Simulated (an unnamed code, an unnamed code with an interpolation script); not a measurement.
# Na3Sb (P6_3/mmc): what limits a Wannier interpolation of GW, part 2 of 2

Aim: vary the Wannier model and the GW settings for Na3Sb (P6_3/mmc) and see what the interpolated bands lose.

unnamed code; maximally localised Wannier functions, LDA, plane waves, PAW; PAW set soft_1. Known limits of the many-body steps: not at the basis limit; mesh may overstate the screening; screening runs away on this mesh; no spin-orbit coupling; coarse k mesh.

So far. Step 6 (G0W0: 3×3×1 mesh, 793 empty bands, screening to 130 eV …): The G0W0 gap on the mesh is 0.805 eV.

**7. G0W0: 6×6×2 mesh, 368 empty bands, screening to 78 eV, PAW set soft_1 files**

Level of this step: G0W0 on LDA, plane waves, PAW; PAW set soft_1 (unnamed code).

File input.yaml:

```yaml
crystal:
  lattice:
    - [5.355, 0.0, 0.0]
    - [-2.6775, 4.6375660373, 0.0]
    - [0.0, 0.0, 9.496]
  atoms:
    - { symbol: Na, position: [0.0, 0.0, 0.25] }
    - { symbol: Na, position: [0.0, 0.0, 0.75] }
    - { symbol: Na, position: [0.3333333333, 0.6666666667, 0.583] }
    - { symbol: Na, position: [0.6666666667, 0.3333333333, 0.083] }
    - { symbol: Na, position: [0.3333333333, 0.6666666667, 0.917] }
    - { symbol: Na, position: [0.6666666667, 0.3333333333, 0.417] }
    - { symbol: Sb, position: [0.3333333333, 0.6666666667, 0.25] }
    - { symbol: Sb, position: [0.6666666667, 0.3333333333, 0.75] }
kpoints:
  mp_grid: { grid: [6, 6, 2] }
hamiltonian:
  xc: lda
  pseudopotentials: { kind: paw, paw: { folder: soft_1 }, xc_functional: pbe }
scf:
  occupations: { method: fixed }
gw:
  n_empty_bands: 368
  ecut_chi: 78
  qp_bands: [v6, c2]
  screening: { model: contour_deformation }
```

Launch:

```sh
$ dft run input.yaml --threads 2 --pin off --max-ram 92160MiB --backend cuda --events-out ev --progress --plain --runs-dir out --devices 1 --max-vram 13GiB
```

Numbers of over 12 decimals in the logs are rounded to 6 here.

What it wrote:

```text
GPUs: using 1 of 1 available (devices: 1).
[...]
GPU FFT provider: cuFFT
GPU libraries: cuBLAS 13.8.2, cuFFT 12.4.0, cuSOLVER 12.3.4
Crystal: 8 atoms, lattice volume = 235.825 Å³
Basis set: ecut = 420 eV, 4585 PW (Γ)
Bands: 51, of which v1, the nominal top of the filled ones, is band 42 counted from 1 (41 counted from 0)
Symmetry: 24 space group operations
[...]
k-points: 14 of 72
[...]
13    38      1.5828   -12.0553     1.9891    -9.8061  0.5999     1.3055     1.3227  root ?
[...]
13    41      2.9316   -12.7933     1.3129   -11.2005  0.6570     2.6324     2.6518  root
    13    42      2.9316   -12.7933     1.3129   -11.2005  0.6570     2.6324     2.6518  root
    13    43      5.7137    -4.3454    -3.4967    -8.0884  0.6885     5.9730     5.9600  root
    13    44      5.7137    -4.3454    -3.4967    -8.0884  0.6885     5.9730     5.9600  root
[key lines of the parts left out:]
SCF converged after 8 iterations
Free energy (F): -21475.026130 eV
Fermi energy:    3.418307 eV
```

The job ended after 30 s (1 × NVIDIA H100 80GB HBM3 (shared by 6 runs) with 2 threads of AMD EPYC 7R13 (Zen 3), shared host; peak memory 1.7 GiB; 42 s of CPU time).

The G0W0 gap on the mesh is 0.816 eV.

**8. G0W0: 6×6×2 mesh, 793 empty bands, screening to 130 eV, plasmon pole, PAW set soft_1 files**

Edit input.yaml of step 7 so:

```diff
@@ -22,5 +22,5 @@
 gw:
-  n_empty_bands: 368
-  ecut_chi: 78
+  n_empty_bands: 793
+  ecut_chi: 130.0
   qp_bands: [v6, c2]
-  screening: { model: contour_deformation }
+  screening: { model: godby_needs }
```

What it wrote:

```text
GPUs: using 1 of 1 available (devices: 1).
[...]
GPU FFT provider: cuFFT
GPU libraries: cuBLAS 13.8.2, cuFFT 12.4.0, cuSOLVER 12.3.4
Crystal: 8 atoms, lattice volume = 235.825 Å³
Basis set: ecut = 420 eV, 4585 PW (Γ)
Bands: 51, of which v1, the nominal top of the filled ones, is band 42 counted from 1 (41 counted from 0)
Symmetry: 24 space group operations
[...]
k-points: 14 of 72
[...]
0    44      5.1766    -5.7373    -3.4060    -9.4508  0.7709     5.4851     5.4841  root
[...]
13    41      2.9316   -12.7933     1.1136   -11.2005  0.7446     2.4495     2.4524  root
    13    42      2.9316   -12.7933     1.1136   -11.2005  0.7446     2.4495     2.4524  root
    13    43      5.7137    -4.3454    -3.5465    -8.0884  0.7698     5.9107     5.9102  root
    13    44      5.7137    -4.3454    -3.5465    -8.0884  0.7698     5.9107     5.9102  root
[key lines of the parts left out:]
SCF converged after 8 iterations
Free energy (F): -21475.026130 eV
Fermi energy:    3.418307 eV
```

The job ended after 3.9 min (1 × NVIDIA H100 80GB HBM3 (shared by 6 runs) with 2 threads; peak memory 9.3 GiB).

The G0W0 gap on the mesh is 0.938 eV.

**9. Interpolated results**

Times are wall times on 1 × NVIDIA H100 80GB HBM3 (shared by 6 runs) with 2 threads of AMD EPYC 7R13 (Zen 3), shared host, good to a factor of about two.

```tsv
GW mesh	empty bands	cutoff (eV)	frequency	gap on mesh (eV)	gap over zone (eV)	direct gap (eV)	valence width (eV)	GW time
6×6×2	793	130	contour deformation	0.859	0.859	0.859	2.224	2.2 min
3×3×1	793	130	contour deformation	0.805	0.833	0.833	2.239	14 s
6×6×2	368	78	contour deformation	0.816	0.816	0.816	2.291	30 s
6×6×2	793	130	plasmon pole	0.938	0.938	0.938	2.431	3.9 min
```

**10. Outcome**

| Property | Result |
| --- | --- |
| 6×6×2 mesh, 793 empty bands, screening to 130 eV, PAW set soft_1 files | 0.86 eV |
| 3×3×1 mesh, 793 empty bands, screening to 130 eV, PAW set soft_1 files | 0.83 eV |
| 6×6×2 mesh, 368 empty bands, screening to 78 eV, PAW set soft_1 files | 0.82 eV |
| 6×6×2 mesh, 793 empty bands, screening to 130 eV, plasmon pole, PAW set soft_1 files | 0.94 eV |

**Reading.** The largest change, +0.08 eV in the gap over the zone, comes with 6×6×2 mesh, 793 empty bands, screening to 130 eV, plasmon pole, PAW set soft_1 files. The first run is a reference, not a converged one, and where a row moves several settings no single cause can be named. Rows on another GW mesh add that mesh's corrections to the bands of the one model. The program marks an edge row as in doubt in the run with 6×6×2 mesh, 793 empty bands, screening to 130 eV, PAW set soft_1 files. Coarser Wannier mesh (6×6×2): the miss near the gap goes from under 1 (the model on 12×12×4) to 9 meV and the total spread from 66.0 to 56.9 Å². With 3×3×1 mesh, 793 empty bands, screening to 130 eV, PAW set soft_1 files the gap over the zone moves by −0.03 eV and that on the mesh by −0.05 eV. With 6×6×2 mesh, 368 empty bands, screening to 78 eV, PAW set soft_1 files the gap over the zone moves by −0.04 eV and that on the mesh by −0.04 eV. With 6×6×2 mesh, 793 empty bands, screening to 130 eV, plasmon pole, PAW set soft_1 files the gap over the zone moves by +0.08 eV and that on the mesh by +0.08 eV. Gaps over the zone and on the mesh differ where an edge lies off the mesh, or where a GW run starts from another density: the starting gap over the zone is 0.318 eV, on the GW meshes it is 0.318 eV and 0.289 eV. The 6×6×2 mesh is coarse for this cell (its supercell is 19 Å along the shortest edge). The RPA ε∞ on it, from the LDA start, is 15.57 and 41.23; such meshes misread the long-range screening, most where the gap is narrow. The RPA ε∞ on this mesh reaches over 25; with a narrow direct gap a coarse mesh can overstate it, and the correction is then too small. The many-body steps are scalar-relativistic: spin-orbit coupling is not in them. The program marks a band-edge row as in doubt, so the gap is less sure than its digits.

[Paths, hosts, dates, memory and timing lines, banners, echoed tables and standing remarks are left out of the program output.]

[Logs are printed without paths, hosts, clocks, repeated set-up lines and the standing remarks that a program may print on its own settings, such as how far it seeks lower states.]

[Runs of the session that timed out or met a known fault of the program may be left out.]

[Hosts, paths, dates, database ids (printed as entryN), source tags and the programs' standing remarks are cut or masked in the printed files.]
